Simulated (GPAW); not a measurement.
# Bands by layer and vacuum level of monolayer TiSeS, part 3 of 4

Aim: the bands that angle-resolved photoemission would see on monolayer TiSeS, and the vacuum level.

GPAW 26.7.0; DFT, PBEsol, PAW datasets of GPAW, plane waves, scalar-relativistic.

So far: Starting point; The crystal that the slab is cut from; Relaxing the atoms.

**4. Bands by layer**

The main run: bands along the zone's path, the DOS and the planar potential.

Input file run.py:

```python
import json
import numpy as np
from ase import Atoms
from ase.parallel import paropen
from gpaw import GPAW, PW, FermiDirac, Mixer, MixerDif, setup_paths

setup_paths.insert(0, '.')
atoms = Atoms(['Se', 'Ti', 'S'],
              cell=[[3.401312, -0.0, 0.0], [-1.700656, 2.945622, 0.0], [0.0, 0.0, 17.920309]],
              scaled_positions=[[0.666668, 0.333336, 0.583449], [0.333332, 0.666665, 0.492471], [-0.0, -1e-06, 0.416868]],
              pbc=(True, True, False))
params = dict(mode=PW(420),
              xc='PBEsol',
              kpts={'size': (12, 12, 1), 'gamma': True},
              occupations=FermiDirac(0.05),
              nbands=-8,
              maxiter=200,
              txt='gs.txt',
              mixer=Mixer(0.05, 8, 80),
              poissonsolver={'dipolelayer': 'xy'})
atoms.calc = calc = GPAW(**params)
atoms.get_potential_energy()
ef = calc.get_fermi_level()
nk, ns = len(calc.get_ibz_k_points()), calc.get_number_of_spins()
out = dict(free=atoms.get_potential_energy(force_consistent=True), ef=ef, nel=calc.get_number_of_electrons(), cell=atoms.cell[:], frac=atoms.get_scaled_positions(wrap=False),
           eig=[[calc.get_eigenvalues(k, s) for k in range(nk)] for s in range(ns)], forces=atoms.get_forces(apply_constraint=False))
out['v'] = calc.get_electrostatic_potential().mean(axis=(0, 1))
out['site_potential'] = calc.get_atomic_electrostatic_potentials()
dos = calc.dos(shift_fermi_level=False)
e = ef + np.arange(-30, 12, 0.05)
out['e'], out['dos'] = e - ef, dos.raw_dos(e, width=0.15)
kpts = [[0.333333, 0.333333, 0.0], [0.316667, 0.316667, 0.0], [0.3, 0.3, 0.0], [0.283333, 0.283333, 0.0], ..., [0.35, 0.3, 0.0]]  # list cut here
bands = calc.fixed_density(kpts=kpts, symmetry='off', txt='bands.txt', convergence={'bands': -2})
out['band_e'] = [[bands.get_eigenvalues(k, s) for k in range(len(kpts))] for s in range(ns)]
bands.write('bands.gpw', mode='all')
with paropen('out.json', 'w') as f:
    json.dump(out, f, default=lambda a: a.tolist())
```

Command:

```bash
$ gpaw-setup -f PBEsol Se > setup.log
$ gpaw-setup -f PBEsol Ti > setup.log
$ gpaw-setup -f PBEsol S > setup.log
$ OMP_NUM_THREADS=1 mpirun -n 4 gpaw python run.py > run.log
```

Numbers of over 12 decimals in the logs are rounded to 6 here.

Output:

```text
__  _  _
 | _ |_)|_||  |
 |__||  | ||/\| - 26.7.0

units:  Angstrom and eV
cores:  4
OpenMP: True

Versions:

Paths:

Git-hashes:

OMP_NUM_THREADS: 1

Environment variables:
  GPAW_CPUPY:          False
  GPAW_DEBUG:          False
  GPAW_MPI_BACKEND:    cgpaw
  GPAW_MPI_OPTIONS:    None
  GPAW_NO_C_EXTENSION: False
  GPAW_NO_GPU_MPI:     False
  GPAW_TRACE:          False
  GPAW_USE_GPUS:       False

Input parameters:
  mode=PW(ecut=420.0),
  kpts=MonkhorstPack(size=(12, 12, 1), gamma=True),
  maxiter=200,
  mixer=Pulay(name='pulay', nmaxold=8, beta=0.05, weight=80, sigma=0.015, g_ss=None),
  nbands=-8,
  occupations=Occupations(name='fermi-dirac', width=0.05, fixmagmom=False),
  poissonsolver=PoissonSolver(dipolelayer='xy'),
  xc=XC(name='PBEsol')

Diagonalizing LCAO Hamiltonian
Converting LCAO to pw mode

            Se
         Ti

       S

Atoms  # Å, Bohr magnetons
|   | symbol |         x |         y |         z |    initial magnetic moments |
|---|--------|-----------|-----------|-----------|-----------------------------|
| 0 |     Se |  1.700656 |  0.981882 | 10.455586 | ( 0.0000,  0.0000,  0.0000) |
| 1 |     Ti | -0.000002 |  1.963743 |  8.825232 | ( 0.0000,  0.0000,  0.0000) |
| 2 |      S |  0.000002 | -0.000003 |  7.470403 | ( 0.0000,  0.0000,  0.0000) |

Unit cell  # Å
| periodic |         x |         y |         z |   lengths |     angles |
|----------|-----------|-----------|-----------|-----------|------------|
|      yes |  3.401312 | -0.000000 |  0.000000 |  3.401312 |  90.000000 |
|      yes | -1.700656 |  2.945622 |  0.000000 |  3.401311 |  90.000000 |
|       no |  0.000000 |  0.000000 | 17.920309 | 17.920309 | 120.000005 |

Number of symmetries: 1
Symmetry operations  # r_c * U_cc + t_c -> r_c
|   | kind |            matrix            |
|---|------|------------------------------|
| 0 |  E   |  1, 0, 0,  0, 1, 0,  0, 0, 1 |

BZ-sampling:
  Number of BZ points: 144
  Number of IBZ points: 74

  Monkhorst-Pack size: [12, 12, 1]
  Monkhorst-Pack shift: [0.041667, 0.041667, 0.0]

K-points  # in reciprocal-cell coordinates
|     |                                coordinates |     weight |
|-----|--------------------------------------------|------------|
|   0 | ( -0.00000000,  -0.00000000,   0.00000000) | 0.00694444 |
|   1 | ( -0.00000000,   0.08333333,   0.00000000) | 0.01388889 |
|   2 | ( -0.00000000,   0.16666667,   0.00000000) | 0.01388889 |
|   3 | ( -0.00000000,   0.25000000,   0.00000000) | 0.01388889 |
|   4 | ( -0.00000000,   0.33333333,   0.00000000) | 0.01388889 |
|   5 | ( -0.00000000,   0.41666667,   0.00000000) | 0.01388889 |
|   6 | ( -0.00000000,   0.50000000,   0.00000000) | 0.00694444 |
|   7 | (  0.08333333,  -0.41666667,   0.00000000) | 0.01388889 |
|   8 | (  0.08333333,  -0.33333333,   0.00000000) | 0.01388889 |
|   9 | (  0.08333333,  -0.25000000,   0.00000000) | 0.01388889 |
| ... |                                            |            |
|  73 | (  0.50000000,   0.50000000,   0.00000000) | 0.00694444 |

Plane wave coefficients: 3535
Cutoff: 420.0 eV

Spin-components: 1 (collinear spins)
Bands:           20
Projectors:      16
Spin-degeneracy: 2
Datatype:        complex128

  Storage: CPU
  Wave functions: 83_235_200 bytes (20_808_800 per core)
  Projectors: 116_529_280 bytes (29_132_320 per core)

Parallelization:
  kpt:    4
  domain: 1
  band:   1

Density:
  Valence electrons: 24.0
  Components: 1
  Grid points: [18 18 90]
  Charge: 0.0  # |e|

Potential:
  Grid points: [18 18 90]

species:
  Se:
    name:    Selenium
    Z:       34.0
    valence: 6
    core:    28
    charge:  0.0  # [|e|]
    compensation charges:
      type: gauss
      rc: 0.27  # [Å]
      lmax: 2
    cutoffs:
      filter: 1.77  # [Å]
      core: 2.67  # [Å]
    projectors
    | kind |    occ | energy [eV] | rcut [Å] |
    |------|--------|-------------|----------|
    |   4s |  2.000 |     -17.281 |    0.847 |
    |   4p |  4.000 |      -6.511 |    1.005 |
    |    s |        |       9.930 |    0.847 |
    |    p |        |      20.700 |    1.005 |
    |    d |        |       0.000 |    0.847 |

    Using partial waves for Se as LCAO basis

  Ti:
    name:    Titanium
    Z:       22.0
    valence: 12
    core:    10
    charge:  0.0  # [|e|]
    compensation charges:
      type: gauss
      rc: 0.38  # [Å]
      lmax: 2
    cutoffs:
      filter: 2.23  # [Å]
      core: 1.02  # [Å]
    projectors
    | kind |    occ | energy [eV] | rcut [Å] |
    |------|--------|-------------|----------|
    |   3s |  2.000 |     -62.441 |    1.270 |
    |   4s |  2.000 |      -4.477 |    1.270 |
    |   3p |  6.000 |     -38.776 |    1.058 |
    |   4p |  0.000 |      -1.449 |    1.058 |
    |   3d |  2.000 |      -4.275 |    1.058 |
    |    d |        |      22.937 |    1.058 |

    Using partial waves for Ti as LCAO basis

  S:
    name:    Sulfur
    Z:       16.0
    valence: 6
    core:    10
    charge:  0.0  # [|e|]
    compensation charges:
      type: gauss
      rc: 0.24  # [Å]
      lmax: 2
    cutoffs:
      filter: 1.77  # [Å]
      core: 1.66  # [Å]
    projectors
    | kind |    occ | energy [eV] | rcut [Å] |
    |------|--------|-------------|----------|
    |   3s |  2.000 |     -17.192 |    0.974 |
    |   3p |  4.000 |      -6.978 |    0.979 |
    |    s |        |      10.020 |    0.974 |
    |    p |        |      20.234 |    0.979 |
    |    d |        |       0.000 |    0.900 |

    Using partial waves for S as LCAO basis

Reference energy: -100096.278583  # eV

eigensolver:
  PPCG
  Converge bands: occupied
  niter=2

density mixing:
  Pulay-Mixer
  Linear mixing parameters: 0.05
  Old densities: 8
  Fourier metric: weight=80, sigma=0.015

occupation numbers:
  Fermi-Dirac:
    width: 0.0500  # eV

<gpaw.new.pw.poisson.DipoleLayerPWPoissonSolver object at 0x4d9702fe7ad0>
xc functional:
  name: PBEsol with 2 nearest neighbor stencil

Initialization done in: 1.558 s

convergence criteria:
- Maximum [total energy] change in last 3 cyles: 0.0005 eV / valence electron
- Maximum integral of absolute [dens]ity change: 0.0001 electrons / valence electron
- Maximum integral of absolute [eigenst]ate change: 4e-08 eV^2 / valence electron
maximum number of iterations: 200

SCF iterations
|iter     |     time |      energy | eigst |  dens |
|---------|----------|-------------|-------|-------|
|iter:   1|       0s |  -19.559609 | +0.10 |       |
|iter:   2|       3s |  -19.417430 | -1.82 | -1.11 |
|iter:   3|       5s |  -19.082172 | -1.78 | -1.17 |
|iter:   4|       8s |  -19.025948 | -2.28 | -1.39 |
|iter:   5|      10s |  -18.990361 | -2.13 | -1.48 |
|iter:   6|      13s |  -19.013310 | -2.48 | -1.67 |
|iter:   7|      15s |  -19.007468 | -3.85 | -1.76 |
|iter:   8|      18s |  -18.987948 | -2.84 | -1.80 |
|iter:   9|      20s |  -18.988328 | -4.06 | -2.64 |
|iter:  10|      23s |  -18.987683c| -3.98 | -2.59 |
|iter:  11|      25s |  -18.987643c| -5.28 | -3.08 |
|iter:  12|      28s |  -18.987633c| -5.44 | -3.24 |
|iter:  13|      30s |  -18.987624c| -6.10 | -3.60 |
|iter:  14|      33s |  -18.987625c| -6.82 | -4.10c|
|iter:  15|      35s |  -18.987625c| -7.08 | -4.09c|
|iter:  16|      38s |  -18.987625c| -7.50c| -4.69c|

Converged in 16 steps
SCF loop duration: 40.179 s (2.511 s/step)
Energy contributions relative to reference atoms: (reference = -100096.278583)

Energy contributions:
  Kinetic:          22.564838
  Coulomb:         -24.096490
  Zero:              0.046139
  External:          0.000000
  Xc:              -17.498085
  Entropy:          -0.008053
  Spinorbit:         0.000000
  ----------------------------
  Free energy:     -18.991651
  Extrapolated:    -18.987625

dipole moment: (-16.422565, 9.481575, 0.004087)  # |e|*Ang

Fermi level: -1.551
Eigenvalues  # (at kpt = [-0.000, -0.000, 0.000])
| band index |      eig [eV] | occ [0-2] |
|------------|---------------|-----------|
|          0 |       -58.809 |     2.000 |
|        ... |               |           |
|          2 |       -35.128 |     2.000 |
|          3 |       -35.128 |     2.000 |
|          4 |       -15.381 |     2.000 |
|          5 |       -14.284 |     2.000 |
|          6 |        -6.349 |     2.000 |
|          7 |        -4.143 |     2.000 |
|          8 |        -4.143 |     2.000 |
|          9 |        -3.220 |     2.000 |
|         10 |        -1.041 |     0.000 |
|         11 |        -1.040 |     0.000 |
|         12 |        -0.994 |     0.000 |
|         13 |        -0.994 |     0.000 |
|         14 |        -0.546 |     0.000 |
|         15 |         2.222 |     0.000 |
|         16 |         2.222 |     0.000 |
|         17 |         3.297 |     0.000 |
|        ... |               |           |
|         19 |         4.287 |     0.000 |

No gap
No difference between direct/indirect transitions
vacuum-level: 3.921  # V
Workfunctions: 5.436, 5.508 eV (top, bottom)

Forces  # eV/Ang
|        x |        y |        z |
|----------|----------|----------|
|  0.00000 |  0.00000 |  0.00034 |  # Se   0
|  0.00001 | -0.00000 | -0.00002 |  # Ti   1
| -0.00001 |  0.00000 |  0.00170 |  # S    2

Force computation time: 0.139  # s
```

Elapsed: 63 s, on 4 MPI ranks of Arm Neoverse V1, shared host.

Numbers from this step:

```yaml
dos_at_the_fermi_level: 0.903 states/eV/cell
```

A(k,E), total over k along the path and E. Zero: Fermi level.

Values in eV⁻¹, 12 rows by 16 columns, each cell a mean:
```
1.14 1.03 1.04 1.34 1.43 0.78 0.30 0.50 1.04 1.12 0.79 0.41 0.36 0.65 1.01 1.14
1.51 1.44 1.36 1.23 1.09 0.61 0.30 0.42 0.99 1.46 1.54 1.52 1.51 1.55 1.61 1.54
1.43 1.50 1.54 1.58 1.72 2.20 2.50 2.36 1.65 0.88 0.59 0.52 0.51 0.70 1.21 1.40
0.17 0.20 0.29 0.40 0.50 1.29 2.17 1.88 1.01 0.94 0.97 0.95 0.94 0.78 0.28 0.17
0.13 0.16 0.31 0.88 1.56 1.40 0.39 0.79 1.62 1.53 1.13 1.00 0.98 0.38 0.16 0.13
0.56 0.92 1.31 1.31 1.30 0.90 1.07 0.98 1.08 0.81 1.07 1.13 1.10 1.55 0.97 0.56
2.28 2.08 1.76 1.45 1.19 1.45 1.71 1.63 1.18 1.55 1.21 1.58 1.80 1.86 2.19 2.28
1.18 1.27 1.44 1.71 1.13 0.56 0.25 0.35 0.91 1.32 1.56 0.82 0.57 0.62 1.09 1.19
1.91 1.64 1.29 0.78 0.86 0.85 0.77 0.81 0.89 0.86 1.12 1.09 0.92 0.96 1.31 1.89
0.20 0.21 0.14 0.10 0.10 0.17 0.25 0.21 0.13 0.10 0.16 0.65 0.88 0.86 0.54 0.21
0.06 0.06 0.05 0.04 0.04 0.04 0.05 0.05 0.04 0.04 0.05 0.08 0.12 0.10 0.08 0.06
0.03 0.03 0.03 0.03 0.02 0.02 0.02 0.02 0.02 0.03 0.03 0.03 0.04 0.04 0.04 0.03
```
Columns: k along the path (Å⁻¹) from 0 to 2.91; rows upwards: E (eV) from -7.7 to 3.28.

A(k,E), top over k along the path and E. Zero: Fermi level.

Ten even steps from '0' (0.00 eV⁻¹) to '9' (1.21 eV⁻¹), each cell a mean:
```
221111244321012322221000122222
001111111000000111000000000000
110011111000000011111100000111
332222234321012344432100001223
111222222345344311000000000111
000001111126962111000000011000
000000000136354211111111100000
000000012451014432111111000000
000001356631002556554444200000
000134554433233433443222431000
224445323101211131113444466322
665542231111111113111122235666
555532320111011101412222223555
122124311100000111242100001221
643344321000000012334221222246
444321011211111111112233333344
001000000011111000001211112210
000000000000000000000022211000
000000000000000000000000000000
000000000000000000000000000000
000000000000000000000000000000
000000000000000000000000000000
```
Columns: k along the path (Å⁻¹) from 0 to 2.91; rows upwards: E (eV) from -7.7 to 3.28.

A(k,E), middle over k along the path and E. Zero: Fermi level.

Values in eV⁻¹, 12 rows by 16 columns, each cell a mean:
```
0.45 0.37 0.34 0.39 0.38 0.19 0.07 0.12 0.28 0.34 0.26 0.15 0.15 0.22 0.35 0.45
0.76 0.80 0.70 0.50 0.36 0.17 0.08 0.11 0.30 0.54 0.74 0.91 1.01 1.00 0.93 0.78
0.75 0.71 0.66 0.63 0.61 0.66 0.65 0.64 0.52 0.32 0.27 0.29 0.32 0.37 0.57 0.73
0.07 0.08 0.11 0.14 0.16 0.32 0.57 0.45 0.29 0.31 0.33 0.31 0.30 0.26 0.11 0.08
0.04 0.04 0.06 0.13 0.26 0.25 0.08 0.15 0.28 0.27 0.22 0.18 0.16 0.08 0.04 0.04
0.14 0.18 0.21 0.23 0.20 0.15 0.18 0.16 0.17 0.12 0.17 0.21 0.23 0.28 0.20 0.14
0.39 0.37 0.29 0.22 0.24 0.38 0.48 0.44 0.28 0.27 0.21 0.30 0.35 0.36 0.38 0.39
0.16 0.18 0.29 0.40 0.28 0.15 0.07 0.10 0.23 0.31 0.33 0.16 0.10 0.11 0.16 0.17
0.26 0.24 0.22 0.18 0.27 0.28 0.26 0.27 0.28 0.24 0.22 0.15 0.11 0.12 0.18 0.25
0.03 0.03 0.02 0.02 0.03 0.05 0.08 0.07 0.04 0.03 0.03 0.10 0.14 0.13 0.08 0.03
0.01 0.01 0.01 0.01 0.01 0.01 0.01 0.01 0.01 0.01 0.01 0.01 0.02 0.02 0.01 0.01
0.01 0.01 0.01 0.01 0.01 0.01 0.01 0.01 0.01 0.01 0.01 0.01 0.01 0.01 0.01 0.01
```
Columns: k along the path (Å⁻¹) from 0 to 2.91; rows upwards: E (eV) from -7.7 to 3.28.

A(k,E), bottom over k along the path and E. Zero: Fermi level.

Ten even steps from '0' (0.01 eV⁻¹) to '9' (0.95 eV⁻¹), each cell a mean:
```
332222477531113444431000123333
012233221100000122100000000110
111111211100000111111110011111
332222234431113454321100011223
112222233466666321100000001221
000011222236973333211000122000
000000000125353111233333310000
000000001231013221111111000000
000001233421002334322222100000
000133334433233432342111210000
123322233112221132123333344221
886434655556775557666666545788
655896443454345423435678899656
236534434310001343343221223642
663346873100000136853322223366
987774223332122332354333333479
122210000112322100013421234431
000000000000000000000134432100
000000000000000000000000000000
000000000000000000000000000000
000000000000000000000000000000
000000000000000000000000000000
```
Columns: k along the path (Å⁻¹) from 0 to 2.91; rows upwards: E (eV) from -7.7 to 3.28.

Peaks of A(k,E) at the labelled points: for each region the eleven nearest the zero at most, each over 6 % of that point's highest, and the highest may be left out; weight and spread sum the levels within three half widths or 0.3 eV, so near peaks share levels. Peaks of the spectral function, the first 40 of 65 rows:

```tsv
point	weight on	E (eV)	A (1/eV)	weight near the peak	rms spread of levels (eV)
K	total	-4.18	3.896	3	0.119
K	total	-2.82	2.341	3	0.21
K	total	-2.44	3.198	3	0.21
K	total	1.56	3.593	3	0.151
K	total	3.16	2.22	2	0.147
K	top	-4.16	1.308	0.816	0.032
K	top	-2.84	0.873	1.024	0.24
K	top	-2.38	1.01	1.024	0.24
K	top	1.6	0.578	0.397	0.104
K	top	3.14	0.451	0.363	0.141
K	middle	-4.16	0.563	0.408	0.112
K	middle	-2.4	0.744	0.532	0.124
K	middle	1.56	1.821	1.576	0.152
K	middle	3.14	0.893	0.73	0.143
K	bottom	-4.36	1.317	1.058	0.118
K	bottom	-2.82	0.829	0.908	0.181
K	bottom	-2.5	1.014	0.908	0.181
K	bottom	1.58	0.416	0.329	0.145
Γ	total	-4.8	1.636	1	0
Γ	total	-2.6	3.294	2	0
Γ	total	-1.68	1.803	1	0
Γ	total	0.54	6.565	5	0.19
Γ	top	-4.8	0.347	0.213	0
Γ	top	-2.58	0.288	0.157	0
Γ	top	-1.66	0.638	0.383	0
Γ	top	0.56	1.741	1.203	0.14
Γ	middle	-4.8	0.548	0.337	0
Γ	middle	-2.6	0.941	0.578	0
Γ	middle	-1.68	0.273	0.133	0
Γ	middle	0.52	1.879	1.409	0.19
Γ	bottom	-4.8	0.492	0.3	0
Γ	bottom	-2.6	1.151	0.707	0
Γ	bottom	-1.68	0.439	0.234	0
Γ	bottom	0.56	1.288	1.087	0.211
Γ	bottom	0.98	0.743	1.087	0.211
M	total	-5.4	1.676	1	0
M	total	-4.3	1.726	1	0
M	total	-2.72	2.449	2	0.129
M	total	-2.02	1.906	1	0
M	total	-1.02	1.784	1	0
```

From the Fermi level. The planar mean, electrostatic potential by z:

```tsv
z (Å)	planar mean, electrostatic potential (eV)
0.0	5.47
0.5	5.51
1.0	5.51
1.5	5.51
2.0	5.51
2.5	5.51
3.0	5.51
3.5	5.51
4.0	5.51
4.5	5.50
5.0	5.49
5.5	5.43
6.0	5.10
6.5	3.43
7.0	-3.96
7.5	-16.1
8.0	-7.16
8.5	-10.7
9.0	-13.0
9.5	-4.65
10.0	-8.36
10.5	-18.3
11.0	-4.02
11.5	3.22
12.0	4.96
12.5	5.33
13.0	5.41
13.5	5.43
14.0	5.43
14.5	5.44
15.0	5.44
15.5	5.44
16.0	5.44
16.5	5.44
17.0	5.44
17.5	5.44
```

The DOS has structure finer than the step of the table below, so its rows give means over 0.5 eV, whole bins alone (the curve runs from -15.1 to 5 eV). Peaks (eV: height): -12.20: 5.55, -4.20: 5.06, -2.80: 4.92, 0.70: 3.06, 1.60: 6.28, 3.00: 3.75, 3.70: 4.00.

Table of DOS by E, zero at the Fermi level; means over each step:

```tsv
E (eV)	DOS (states/eV/cell)
-14.5	0
-14.0	0.120
-13.5	0.634
-13.0	0.945
-12.5	3.35
-12.0	2.93
-11.5	0.0142
-11.0	0
-10.5	0
-10.0	0
-9.5	0
-9.0	0
-8.5	0
-8.0	0
-7.5	0
-7.0	0
-6.5	0
-6.0	1.5e-4
-5.5	0.297
-5.0	1.16
-4.5	2.64
-4.0	3.10
-3.5	1.63
-3.0	3.85
-2.5	3.60
-2.0	2.47
-1.5	2.59
-1.0	1.86
-0.5	0.542
0.0	0.768
0.5	2.20
1.0	1.75
1.5	4.81
2.0	2.72
2.5	0.269
3.0	2.80
3.5	3.37
4.0	1.57
4.5	0.0110
```

Electrostatic potential energy averaged over the atom's compensation charge by atom:

```tsv
atom	electrostatic potential energy averaged over the atom's compensation charge (eV)
Se1	-183
Ti2	-83
S3	-189
```

States with weight above 0.08 nearest the zero at K of the zone, within the window kept, -5.4 to 3.3 eV (levels that the program groups as degenerate share a row):

```tsv
E (eV)	weight, total	weight, top	weight, middle	weight, bottom
-4.41	1.00	0.01	0.10	0.61
-4.17	1.00	0.29	0.08	0.40
-4.14	1.00	0.51	0.23	0.05
-2.85	1.00	0.44	0.03	0.36
-2.50	1.00	0.09	0.17	0.52
-2.35	1.00	0.50	0.33	0.03
1.27	1.00	0.04	0.59	0.10
1.54	1.00	0.13	0.54	0.12
1.63	1.00	0.23	0.45	0.12
3.12	1.00	0.23	0.44	0.11
```

States with weight above 0.08 nearest the zero at Γ of the zone, within the window kept, -5.4 to 3.3 eV (levels that the program groups as degenerate share a row):

```tsv
E (eV)	weight, total	weight, top	weight, middle	weight, bottom
-4.80	1.00	0.21	0.34	0.30
-2.59	2.00	0.16	0.58	0.71
-1.67	1.00	0.38	0.13	0.23
0.51	2.00	0.21	0.95	0.16
0.56	2.00	0.86	0.20	0.59
1.01	1.00	0.12	0.26	0.33
```

States with weight above 0.08 nearest the zero at M of the zone, within the window kept, -5.4 to 3.3 eV (levels that the program groups as degenerate share a row):

```tsv
E (eV)	weight, total	weight, top	weight, middle	weight, bottom
-5.40	1.00	0.27	0.15	0.34
-4.30	1.00	0.38	0.10	0.34
-2.94	1.00	0.17	0.26	0.38
-2.68	1.00	0.09	0.13	0.49
-2.02	1.00	0.42	0.23	0.19
-1.02	1.00	0.50	0.12	0.18
-0.02	1.00	0.11	0.32	0.29
1.60	1.00	0.01	0.78	0.03
1.99	1.00	0.06	0.64	0.06
```

The largest force component on a free atom is 0.002 eV/Å, so the atoms are at rest for these settings too.

(Part 3 of 4 ends here.)

[Logs are printed without paths, hosts, clocks, repeated set-up lines and the standing remarks that a program may print on its own settings, such as how far it seeks lower states.]

[Hosts, paths, dates, database ids (printed as entryN), source tags and the programs' standing remarks are cut or masked in the printed files.]

[Maps of the electrostatic potential energy from the unnamed code leave out the sawtooth potential of an applied field or a dipole correction, so their vacuum need not be flat; work functions include it.]
